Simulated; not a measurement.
# Te2Pd (Merenskyite, P-3m1): phonons and vibrational spectra, part 2 of 2

Wanted: phonon frequencies of Te2Pd (Merenskyite, P-3m1) and what follows from them.

DFT PBEsol, scalar-relativistic, plane waves, PAW; PAW set soft_1.

So far. Step 4 (Tight relaxation): The largest force component left is 0.074 meV/Å and the pressure is 0.001 GPa, within the tolerances set. The cell now holds 23.87 Å³/atom. Step 5 (Modes at Γ): Before it was imposed, the acoustic sum rule was missed by 1.1e-4 eV/Å². Small misses are needed for a sound result but don't prove that mesh and cutoff are converged. The lowest optical mode is real, 77.7 cm⁻¹. The relaxed cell has a = 4.039, c = 5.069 Å (conventional setting).

The database entry behind the starting cell has ideal inner coordinates that were not refined, so it need not match the best structure at ambient conditions.

**6. Response at finite wavevector (continued)**

Interpolated from a 2×2×2 q mesh, rough between the solved points. Phonon branches along the path, in cm⁻¹:

| point | branch 1 | branch 2 | branch 3 | branch 4 | branch 5 | branch 6 | branch 7 | branch 8 | branch 9 |
| --- | --- | --- | --- | --- | --- | --- | --- | --- | --- |
| Γ | 0 | 0 | 0 | 78 | 78 | 134 | 172 | 184 | 184 |
| halfway | 38 | 48 | 75 | 96 | 104 | 127 | 166 | 181 | 182 |
| M | 78 | 88 | 88 | 100 | 102 | 132 | 165 | 176 | 180 |
| halfway | 84 | 86 | 91 | 98 | 107 | 131 | 164 | 176 | 180 |
| K | 85 | 92 | 92 | 103 | 103 | 131 | 164 | 178 | 178 |
| halfway | 46 | 58 | 79 | 104 | 104 | 126 | 165 | 180 | 182 |
| Γ | 0 | 0 | 0 | 78 | 78 | 134 | 172 | 184 | 184 |
| halfway | 32 | 32 | 51 | 93 | 93 | 133 | 172 | 184 | 184 |
| A | 46 | 46 | 74 | 106 | 106 | 130 | 173 | 184 | 184 |
| halfway | 41 | 57 | 76 | 98 | 120 | 129 | 168 | 182 | 182 |
| L | 57 | 62 | 76 | 93 | 119 | 135 | 166 | 177 | 181 |
| halfway | 60 | 75 | 87 | 92 | 113 | 131 | 165 | 175 | 179 |
| H | 67 | 91 | 91 | 100 | 100 | 126 | 163 | 176 | 176 |
| halfway | 44 | 60 | 78 | 101 | 118 | 128 | 167 | 181 | 181 |
| A | 46 | 46 | 74 | 106 | 106 | 130 | 173 | 184 | 184 |
| jump to L | 57 | 62 | 76 | 93 | 119 | 135 | 166 | 177 | 181 |
| halfway | 68 | 75 | 90 | 90 | 110 | 133 | 167 | 175 | 181 |
| M | 78 | 88 | 88 | 100 | 102 | 132 | 165 | 176 | 180 |
| jump to H | 67 | 91 | 91 | 100 | 100 | 126 | 163 | 176 | 176 |
| halfway | 76 | 91 | 91 | 102 | 102 | 128 | 163 | 177 | 177 |
| K | 85 | 92 | 92 | 103 | 103 | 131 | 164 | 178 | 178 |

The phonon density of states has structure finer than the step of the table below, so its rows give means over 5 cm⁻¹, whole bins alone (the curve runs from -5 to 185 cm⁻¹). Peaks (cm⁻¹: height): 91.0: 0.169, 101.0: 0.107, 129.0: 0.189, 165.0: 0.224, 181.0: 0.379.

Tetrahedra on a 18×18×12 mesh, mean over bins of 2 cm-1. Interpolated from a 2×2×2 q mesh, rough between the solved points. The phonon density of states by wavenumber; means over each step:

| wavenumber (cm⁻¹) | phonon density of states (1/cm⁻¹/cell) |
| --- | --- |
| 0 | 3.0e-4 |
| 5 | 5.4e-4 |
| 10 | 9.2e-4 |
| 15 | 0.00198 |
| 20 | 0.00367 |
| 25 | 0.00528 |
| 30 | 0.00801 |
| 35 | 0.0130 |
| 40 | 0.0255 |
| 45 | 0.0387 |
| 50 | 0.0367 |
| 55 | 0.0477 |
| 60 | 0.0597 |
| 65 | 0.0560 |
| 70 | 0.0499 |
| 75 | 0.0476 |
| 80 | 0.0485 |
| 85 | 0.0547 |
| 90 | 0.116 |
| 95 | 0.0866 |
| 100 | 0.0985 |
| 105 | 0.0744 |
| 110 | 0.0657 |
| 115 | 0.0429 |
| 120 | 0.0173 |
| 125 | 0.0451 |
| 130 | 0.137 |
| 135 | 0.0185 |
| 140 | 0 |
| 145 | 0 |
| 150 | 0 |
| 155 | 0 |
| 160 | 0.00643 |
| 165 | 0.140 |
| 170 | 0.0505 |
| 175 | 0.0949 |
| 180 | 0.239 |

The partial phonon density of states has structure finer than the step of the table below, so its rows give means over 5 cm⁻¹, whole bins alone (the curve runs from -13.6 to 200 cm⁻¹). Peaks (cm⁻¹: height): Pd 166.3: 0.100, 181.0: 0.171; Te 91.1: 0.117, 128.7: 0.136, 166.3: 0.0432, 181.0: 0.0719.

Phonopy on the run's constants, 17x17x11 mesh, Gaussian sigma 2.0 cm-1. Interpolated from a 2×2×2 q mesh, rough between the solved points. The partial phonon density of states by wavenumber; means over each step; values in 1/cm⁻¹/cell:

| wavenumber (cm⁻¹) | Pd | Te |
| --- | --- | --- |
| -10 | 5.6e-6 | 1.8e-5 |
| -5 | 1.4e-4 | 3.7e-4 |
| 0 | 1.1e-4 | 2.8e-4 |
| 5 | 3.8e-5 | 1.0e-4 |
| 10 | 2.5e-4 | 6.4e-4 |
| 15 | 5.9e-4 | 0.00151 |
| 20 | 0.00134 | 0.00336 |
| 25 | 0.00138 | 0.00350 |
| 30 | 0.00219 | 0.00554 |
| 35 | 0.00403 | 0.0101 |
| 40 | 0.00735 | 0.0188 |
| 45 | 0.0101 | 0.0265 |
| 50 | 0.0106 | 0.0283 |
| 55 | 0.0126 | 0.0341 |
| 60 | 0.0159 | 0.0429 |
| 65 | 0.0149 | 0.0402 |
| 70 | 0.0132 | 0.0355 |
| 75 | 0.0127 | 0.0355 |
| 80 | 0.0112 | 0.0374 |
| 85 | 0.00984 | 0.0479 |
| 90 | 0.0106 | 0.0989 |
| 95 | 0.00600 | 0.0870 |
| 100 | 0.00485 | 0.0868 |
| 105 | 0.00613 | 0.0733 |
| 110 | 0.00621 | 0.0566 |
| 115 | 0.00481 | 0.0372 |
| 120 | 0.00208 | 0.0190 |
| 125 | 2.6e-4 | 0.0535 |
| 130 | 3.9e-4 | 0.117 |
| 135 | 9.0e-5 | 0.0272 |
| 140 | 6.0e-7 | 5.8e-4 |
| 145 | 0 | 0 |
| 150 | 0 | 0 |
| 155 | 5.3e-5 | 2.1e-5 |
| 160 | 0.0131 | 0.00548 |
| 165 | 0.0838 | 0.0359 |
| 170 | 0.0444 | 0.0178 |
| 175 | 0.0762 | 0.0241 |
| 180 | 0.153 | 0.0611 |
| 185 | 0.0590 | 0.0249 |
| 190 | 0.00133 | 5.6e-4 |
| 195 | 6.0e-7 | 0 |

Symmetry leaves 4 wavevectors to solve. The lowest mode among them, the acoustic zeros apart, lies at q = (0, 0, -0.5) and is real, 46.4 cm⁻¹. Between them the interpolated path dips to 5i cm⁻¹.

**7. Results**

```json
{
  "space group after relaxation (within 0.01 Å)": "P-3m1",
  "volume per atom": "23.9 Å³",
  "electronic character": "no gap on this mesh",
  "highest optical mode at the zone centre (no LO-TO term)": "184 cm⁻¹",
  "lowest optical zone-centre mode": "77.7 cm⁻¹",
  "lowest mode on the q mesh (acoustic modes at Γ apart)": "46.4 cm⁻¹",
  "highest frequency on the path or at a solved wavevector": "184 cm⁻¹",
  "imaginary modes on the 2×2×2 q mesh": "none"
}
```

**Reading.** No mode is imaginary at the 4 irreducible wavevectors solved, but between them the interpolated path dips to 5.5i cm⁻¹, so stability is not settled. The optical modes at Γ span 78 to 184 cm⁻¹. The highest mode in this list at Γ, 184.3 cm⁻¹, is mostly motion of Pd (71 % of the kinetic energy). The q mesh stands for a supercell only 8.1 Å across, so branches between the solved wavevectors are rough. With no gap, or one that is small against the smearing, the frequencies hang on the k mesh and the smearing, most of all near Kohn anomalies. Spin-orbit coupling is left out, which can matter for the heavy elements here. The PAW files were made for PBE and serve the other functionals too. A phonon run warned that its eigensolver left some bands unconverged in a pass. These are harmonic frequencies at zero temperature: anharmonic shifts, linewidths and thermal expansion are left out.

Calculation against experiment:

```
                                      quantity  measured  PBEsol, PAW; PAW set soft_1
                        lattice constant a (Å)    4.0368               4.039 (+0.1 %)
                        lattice constant c (Å)    5.1319               5.069 (-1.2 %)
     Raman mode, Eg, in-plane Te motion (cm⁻¹)      75.4                  78 (+3.1 %)
Raman mode, A1g, out-of-plane Te motion (cm⁻¹)     133.2                 134 (+0.5 %)
```

Measured values from arxiv:1704.07194 (2017) and arxiv:2012.13054 (2020).

**Verdict.** The lattice constant a is off by +0.1 %: good agreement. The lattice constant c is off by -1.2 %: fair agreement. The Raman mode is off by +3.1 %: fair agreement. The Raman mode is off by +0.5 %: good agreement. The grades are ours: good and fair within 0.7 and 1.5 % for the lattice constant a, 0.8 and 2 % for the lattice constant c and 3 and 7 % for the Raman mode. Zero-point motion and thermal expansion (measured at up to 300 K) are not in the computed lattice constants and Raman mode. Limits of convergence are named above.

Measured cost of this study's runs, whether or not they are used above (PBEsol, Te2Pd, 3 atoms, cutoff 420 eV), all on 4 threads of AMD EPYC (Zen 3), shared host:

| run | k-mesh | q-mesh | wall time |
| --- | --- | --- | --- |
| SCF | 6×6×4 | – | 3.4 s |
| cell relaxation | 6×6×4 | – | 14 s |
| cell relaxation | 15×15×10 | – | 82 s |
| cell relaxation | 16×16×10 | – | 88 s |
| DFPT phonons | 16×16×10 | – | 5.5 min |
| DFPT phonons | 16×16×10 | 2×2×2 | 19 min |

[Logs are printed without paths, hosts, clocks, repeated set-up lines and the standing remarks that a program may print on its own settings, such as how far it seeks lower states.]

[Hosts, paths, dates, database ids (printed as entryN), source tags and the programs' standing remarks are cut or masked in the printed files.]
